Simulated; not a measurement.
# Effective band structure of Be5Pt with a Be vacancy, part 2 of 2

How much of the parent's band structure survives the defect in Be5Pt with a Be vacancy? Spin–orbit coupling is left out of the bands throughout.

DFT, PBEsol, plane-wave PAW, default files, scalar-relativistic.

So far. Step 2 (The host crystal): At -1.9 GPa the cell is away from the equilibrium volume of this level: left free, it would shrink.

## Step 4: Effective bands (continued)

Shapes are the site's partial DOS without matrix elements, which overweights lines from ligand s bands. The intensity, Pt L-beta5 by emission energy less the core level's binding energy, zero at the Fermi level; read off at these points:

emission energy less the core level's binding energy (eV), intensity, Pt L-beta5 (% of the unpolarised maximum) and a bar from the least value:
```
   -12.00       15.1 
   -11.50       17.0 #
   -11.00       19.4 ##
   -10.50       22.3 ###
   -10.00       25.7 ####
    -9.50       29.8 #####
    -9.00       34.8 #######
    -8.50       40.7 #########
    -8.00       47.6 ###########
    -7.50       55.6 ##############
    -7.00       64.4 #################
    -6.50       73.6 #####################
    -6.00       82.7 ########################
    -5.50       90.7 ###########################
    -5.00       96.7 #############################
    -4.50       99.7 ##############################
    -4.32      100.0 ##############################
    -4.00       99.3 ##############################
    -3.50       95.6 ############################
    -3.00       89.2 ##########################
    -2.50       81.2 #######################
    -2.00       72.4 ####################
    -1.50       63.7 #################
    -1.00       55.4 ##############
    -0.50       47.7 ############
     0.00       40.9 #########
     0.50       34.9 #######
     1.00       29.9 #####
```

Valence density in the ac plane at fractional y = 0.624, through the centre, with atoms of Be within 0.45 Å of it. It is the smooth field of the valence electrons, not physical close to the nuclei.

Ten steps, logarithmic in the rise over the least value, from '0' (0.1 e/Å³) to '9' (2.7 e/Å³), each cell a mean:
```
44344568987532223
43244567776543334
43344555555443334
44444455444444444
55444444444344444
65554423443334456
87654423444344567
98654444444444579
98654444444444579
87644444443345568
65544334442244456
44444334443344344
33344444444433222
22334445555432101
23334456665431000
23344567886531001
34444579997532112
```
Columns run along a (6.0 Å), rows up along c (6.0 Å). Atoms in or near the plane, at fractional coordinates: Be at (0.64, 0.36), Be at (0.11, 0.89), Be at (0.38, 0.62).

ELF in the ac plane at fractional y = 0.624, through the centre, with atoms of Be within 0.45 Å of it. It is the smooth field of the valence electrons, not physical close to the nuclei.

Values, 9 rows by 16 columns, each cell a mean:
```
0.30 0.07 0.05 0.24 0.47 0.41 0.34 0.39 0.39 0.34 0.37 0.42 0.37 0.33 0.40 0.48
0.35 0.15 0.13 0.32 0.54 0.54 0.48 0.42 0.38 0.41 0.49 0.48 0.42 0.45 0.52 0.52
0.41 0.45 0.51 0.57 0.48 0.25 0.19 0.28 0.42 0.45 0.41 0.36 0.40 0.50 0.49 0.41
0.38 0.34 0.38 0.50 0.37 0.06 0.03 0.19 0.49 0.50 0.43 0.42 0.46 0.43 0.35 0.36
0.46 0.37 0.32 0.42 0.45 0.37 0.40 0.58 0.62 0.43 0.27 0.35 0.48 0.41 0.34 0.43
0.34 0.36 0.43 0.48 0.44 0.41 0.43 0.47 0.33 0.06 0.01 0.11 0.48 0.53 0.40 0.35
0.31 0.40 0.47 0.42 0.36 0.41 0.44 0.44 0.44 0.38 0.31 0.31 0.37 0.34 0.27 0.25
0.23 0.36 0.46 0.49 0.50 0.49 0.41 0.36 0.37 0.44 0.49 0.41 0.24 0.11 0.08 0.12
0.42 0.45 0.46 0.51 0.47 0.36 0.34 0.43 0.44 0.37 0.34 0.33 0.22 0.13 0.16 0.29
```
Columns run along a (6.0 Å), rows up along c (6.0 Å). Atoms in or near the plane, at fractional coordinates: Be at (0.64, 0.36), Be at (0.11, 0.89), Be at (0.38, 0.62).

Electrostatic potential energy in the ac plane at fractional y = 0.624, through the centre, with atoms of Be within 0.45 Å of it. With pseudopotentials it is smooth inside the atoms' cores, unlike the true potential.

Values in eV, 9 rows by 16 columns, each cell a mean:
```
 -2 -22 -24  -8   8  10   2 -10 -13  -1  10  13  14  14  14  11
  1 -15 -17  -3   9  11  10   9  10  11  11   8   7  10  12  11
 10   9  10  10   4  -9 -14  -3  10  12  10   7   5   9  11  11
-10  -1   9  10  -1 -22 -26 -14   7  12  12  12  12  11   5  -6
-23 -10   6  12  11   6   4   8   9   2  -2   4  10  10   1 -18
  4   8  11  11  10  11  12  11   2 -22 -28 -18   4  11  10   6
 15  13  11   6   4   8  11  12   9  -1  -6   1  11  14  15  15
 15  14  12  10   9  10  10   7   7   9  12  14  15  16  16  16
 12   9   8  10  12  10  -1 -18 -20  -5   9  14  16  16  16  15
```
Columns run along a (6.0 Å; values clipped at the 3rd and 97th percentile), rows up along c (6.0 Å). Atoms in or near the plane, at fractional coordinates: Be at (0.64, 0.36), Be at (0.11, 0.89), Be at (0.38, 0.62).

The spectra weight each projected shell by its atomic cross section (Dirac–Hartree–Slater) and angular factor, for unpolarised light with the analyser at 54.7° from the beam. Broadening, on top of any smearing of the DOS itself: a Gaussian of 0.35 eV and a Lorentzian of 0.2 eV plus 0.08 times the binding energy (full widths), Fermi edge at 300 K. Curves are cut 10 eV under the photon energy, above any shell that the free atom's threshold puts out of reach, or at the lower edge of the window: 11.2 eV at 21.2 eV, 12.3 eV at 40.8 eV, 12.3 eV at 1486.7 eV, 12.3 eV at 2150 eV and 12.3 eV at 5414.7 eV. A star in tables and legends marks shells that hold the states left over by the projection (17.0 % of the filled ones), a stand-in for orbitals that the files don't project on. Dipole terms alone, which is rough above 3 keV; no background, satellites or final-state effects.

How the area divides among the shells (%):

| shell | 21.2 eV | 40.8 eV | 1486.7 eV | 2150 eV | 5414.7 eV |
| --- | --- | --- | --- | --- | --- |
| Be 2s | 9.8 | 5.2 | 1.2 | 0.8 | 0.4 |
| Pt 6s | 0.2 | 0.1 | 1.8 | 2.0 | 3.9 |
| Pt 5d | 86.5 | 93.9 | 96.8 | 96.9 | 95.2 |
| Be 2p* | 3.2 | 0.7 | 0.0 | 0.0 | 0.0 |

States with weight above 0.08 nearest the zero at Γ of the zone, within the window kept, -8.9 to 2.0 eV (levels that the program groups as degenerate share a row):

| E (eV) | weight, total |
| --- | --- |
| -4.76 | 0.84 |
| -4.51 | 1.02 |
| -3.10 | 0.13 |
| -3.02 | 0.14 |
| -2.79 | 0.77 |
| -0.53 | 0.12 |
| 0.43 | 0.74 |
| 0.60 | 1.58 |
| 0.97 | 0.35 |
| 1.73 | 0.20 |

States with weight above 0.08 nearest the zero at X of the zone, within the window kept, -8.9 to 2.0 eV (levels that the program groups as degenerate share a row):

| E (eV) | weight, total |
| --- | --- |
| -3.57 | 0.66 |
| -3.50 | 0.66 |
| -3.10 | 0.29 |
| -3.02 | 0.62 |
| -1.34 | 0.66 |
| -0.53 | 0.29 |
| 0.43 | 0.09 |
| 0.60 | 0.14 |
| 0.97 | 0.55 |
| 1.73 | 0.27 |

States with weight above 0.08 nearest the zero at K of the zone, within the window kept, -8.9 to 2.0 eV (levels that the program groups as degenerate share a row):

| E (eV) | weight, total |
| --- | --- |
| -3.33 | 0.84 |
| -3.10 | 0.68 |
| -2.74 | 0.22 |
| -2.47 | 0.09 |
| -2.33 | 0.56 |
| -1.98 | 0.35 |
| -0.99 | 0.56 |
| -0.57 | 0.26 |
| -0.17 | 0.20 |
| 1.48 | 0.26 |

The largest force component on a free atom is 0.032 eV/Å, a little over the usual target of 0.03 eV/Å. At the Fermi level the DOS is 4.03 states/eV a cell.

## Step 5: Results

```yaml
least_gap_of_the_main_run_on_its_meshes_and_path: under 0.05 eV or none
weight_of_the_stored_levels_near_the_edges_6_ev_each_way_at_most_held_by_levels_of_under_half_a_state: 51 %, in 22.7 levels a point
strongest_listed_peak_within_13_ev_of_the_zero_at_1486p7_ev: 4.0 eV binding, mostly Pt 5d
strongest_listed_peak_within_13_ev_of_the_zero_at_21p2_ev: 4.0 eV binding, mostly Pt 5d
pt_5d_centre_of_the_filled_part: -4.27 eV (9.3 states an atom)
```

What this shows: In Be5Pt with a Be vacancy, 19 % of the unfolded weight of the stored levels near the edges (6 eV each way at most) lies in levels of weight 0.8 or more, which follow one band of the small cell, and 51 % in levels under 0.5 (counting the strongest levels, 40 or so a point); close or degenerate levels can share a band's weight without a visible splitting, and the cell has no clear gap on its mesh. At 21.2 eV the valence spectrum has its highest listed peaks within 10.8 eV at 2.1 eV (Pt 5d) and 4.0 eV (Pt 5d). At 1486.7 eV the valence spectrum has its highest listed peak within 11.9 eV at 4.0 eV (Pt 5d). The shell named is the one with most of the intensity, cross sections included, not always the one with most states there. The structure comes from a computed Materials Project entry, not from a measurement. Spin–orbit coupling is left out, which matters for the heavy atoms here. Point labels of the unfolded spectra are those of the small cell's ideal zone; band tables of other cells use their own zones, and a strained cell shifts the points a little. One cell of 23 atoms and one direction of each star were sampled; over many such cells the split levels would merge into broadened bands.

Wall times in the study that this comes from, which may hold more runs than are used here (PBEsol, cutoff 420 eV), all on 2 threads of Arm Neoverse V1, shared host:

| run | formula | atoms | k-mesh | wall time |
| --- | --- | --- | --- | --- |
| SCF | Be5Pt | 6 | 8×8×8 | 1.4 s |
| relaxation of atoms | Be19Pt4 | 23 | 6×6×6 | 74 s |
| SCF, states at listed k-points and DOS | Be19Pt4 | 23 | 6×6×6 | 91 s |

[Logs are printed without paths, hosts, clocks, repeated set-up lines and the standing remarks that a program may print on its own settings, such as how far it seeks lower states.]

[Hosts, paths, dates, database ids (printed as entryN), source tags and the programs' standing remarks are cut or masked in the printed files.]

[Maps of the electrostatic potential energy from the program leave out the sawtooth potential of an applied field or a dipole correction, so their vacuum need not be flat; work functions include it.]
